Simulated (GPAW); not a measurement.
# Li K edge of LiMoO2 (R-3m): cell size and cost

How large a supercell does the Li K edge of LiMoO2 (R-3m) need, and what does it cost? The absorber has 6 O at 2.05 Å (octahedral, site symmetry -3m).

The runs were made apart and are set side by side; the one with the holes farthest apart serves as the reference. All curves get a further Gaussian of 1.5 eV full width, so that line shapes and meshes matter less.

## (1) Cost and result by level

| run | hole distance (Å) | k mesh | core time | raw zero (eV) | zero less the added terms (eV) | r.m.s. from the reference after the best shift (%) |
| --- | --- | --- | --- | --- | --- | --- |
| GPAW LDA, 16 atoms | 5.5 | 7×7×7 | 33 min | 56.9 | 53.6 | 5 |
| GPAW LDA, 28 atoms | 6.8 | 5×5×5 | 88 min | 56.9 | 53.5 | - |

Times are from shared hosts. The zero: total-energy differences, less 3.3 eV, the free-atom term for the hole's spin; LDA puts this hole about 1 eV below PBE, itself good to a few eV.

| E (eV) | GPAW LDA, 16 atoms | GPAW LDA, 28 atoms |
| --- | --- | --- |
| -2.00 | 0.00 | 0.00 |
| -1.25 | 0.00 | 0.00 |
| -0.50 | 0.02 | 0.02 |
| 0.25 | 0.06 | 0.05 |
| 1.00 | 0.23 | 0.15 |
| 1.75 | 0.58 | 0.47 |
| 2.50 | 0.74 | 0.83 |
| 3.25 | 0.55 | 0.72 |
| 4.00 | 0.59 | 0.52 |
| 4.75 | 1.23 | 1.01 |
| 5.50 | 2.17 | 2.02 |
| 6.25 | 2.82 | 2.78 |
| 7.00 | 3.02 | 3.01 |
| 7.75 | 2.79 | 2.85 |
| 8.50 | 2.03 | 2.20 |
| 9.25 | 1.23 | 1.42 |
| 10.00 | 0.92 | 0.99 |
| 10.75 | 1.03 | 0.92 |
| 11.50 | 1.23 | 1.00 |
| 12.25 | 1.19 | 1.07 |
| 13.00 | 0.89 | 1.00 |
| 13.75 | 0.60 | 0.78 |
| 14.50 | 0.45 | 0.56 |
| 15.25 | 0.38 | 0.40 |
| 16.00 | 0.33 | 0.31 |
| 16.75 | 0.30 | 0.28 |
| 17.50 | 0.30 | 0.28 |
| 18.25 | 0.31 | 0.31 |
| 19.00 | 0.33 | 0.33 |
| 19.75 | 0.34 | 0.35 |
| 20.50 | 0.35 | 0.34 |
| 21.25 | 0.34 | 0.32 |
| 22.00 | 0.33 | 0.30 |
| 22.75 | 0.31 | 0.29 |
| 23.50 | 0.29 | 0.29 |
| 24.25 | 0.29 | 0.29 |
| 25.00 | 0.29 | 0.31 |
| 25.75 | 0.31 | 0.34 |
| 26.50 | 0.35 | 0.38 |
| 27.25 | 0.40 | 0.42 |
| 28.00 | 0.44 | 0.44 |
| 28.75 | 0.48 | 0.46 |
| 29.50 | 0.48 | 0.46 |
| 30.25 | 0.46 | 0.44 |
| 31.00 | 0.43 | 0.41 |
| 31.75 | 0.38 | 0.38 |

## (2) Reading

The smallest cell differs from the reference by 5 % r.m.s. after a shift of 0.2 eV at 0.37 of its cost, so it already gives the shape. Its highest intensity below 16 eV lies at 7.0 eV against 7.1 eV. Whether the reference itself is converged wasn't tested.

 Lifetime broadening is put in by hand, and intensities beyond about 20 eV depend on it. An odd electron count makes a spin-paired run metallic (right for a metal, not for a magnetic or distorted insulator) in LiMoO2 (R-3m) and LiMoO2 (R-3m). No gap over 0.35 eV is found on the unit cell's mesh (right for a metal, a fault of the functional for a small-gap or correlated insulator) in LiMoO2 (R-3m) and LiMoO2 (R-3m). Some cells keep the holes under 6.5 Å apart, so shapes are probably not fully converged. The structures are entries of the Materials Project (computed), used as given.

Measured cost of this study's runs, whether or not they are used above (GPAW, LDA, LiMoO2, cutoff 500 eV), on shared hosts:

| run | atoms | k-mesh | spectrum's k-mesh | empty bands | core hole | hardware | runs | wall time |
| --- | --- | --- | --- | --- | --- | --- | --- | --- |
| SCF | 4 | 10×10×10 | – | – | – | 4 MPI ranks of Arm Neoverse V2 | 1 | 62 s |
| SCF | 28 | 4×4×4 | – | – | – | 4 MPI ranks of Arm Neoverse V2 | 1 | 5.1 min |
| core-level spectrum | 28 | 4×4×4 | 5×5×5 | 186 | XCH | 4 MPI ranks of Arm Neoverse V2 | 1 | 22 min |
| SCF | 4 | 10×10×10 | – | – | – | 4 MPI ranks of Arm Neoverse V1 | 1 | 75 s |
| SCF | 16 | 5×5×5 | – | – | – | 4 MPI ranks of Arm Neoverse V1 | 3 | 2.1 to 2.7 min each |
| core-level spectrum | 16 | 5×5×5 | 7×7×7 | 108 | XCH | 4 MPI ranks of Arm Neoverse V1 | 1 | 8.2 min |
| SCF | 16 | 6×6×6 | – | – | – | 4 MPI ranks of Arm Neoverse V1 | 1 | 3.3 min |

[Hosts, paths, dates, database ids (printed as entryN), source tags and the programs' standing remarks are cut or masked in the printed files.]
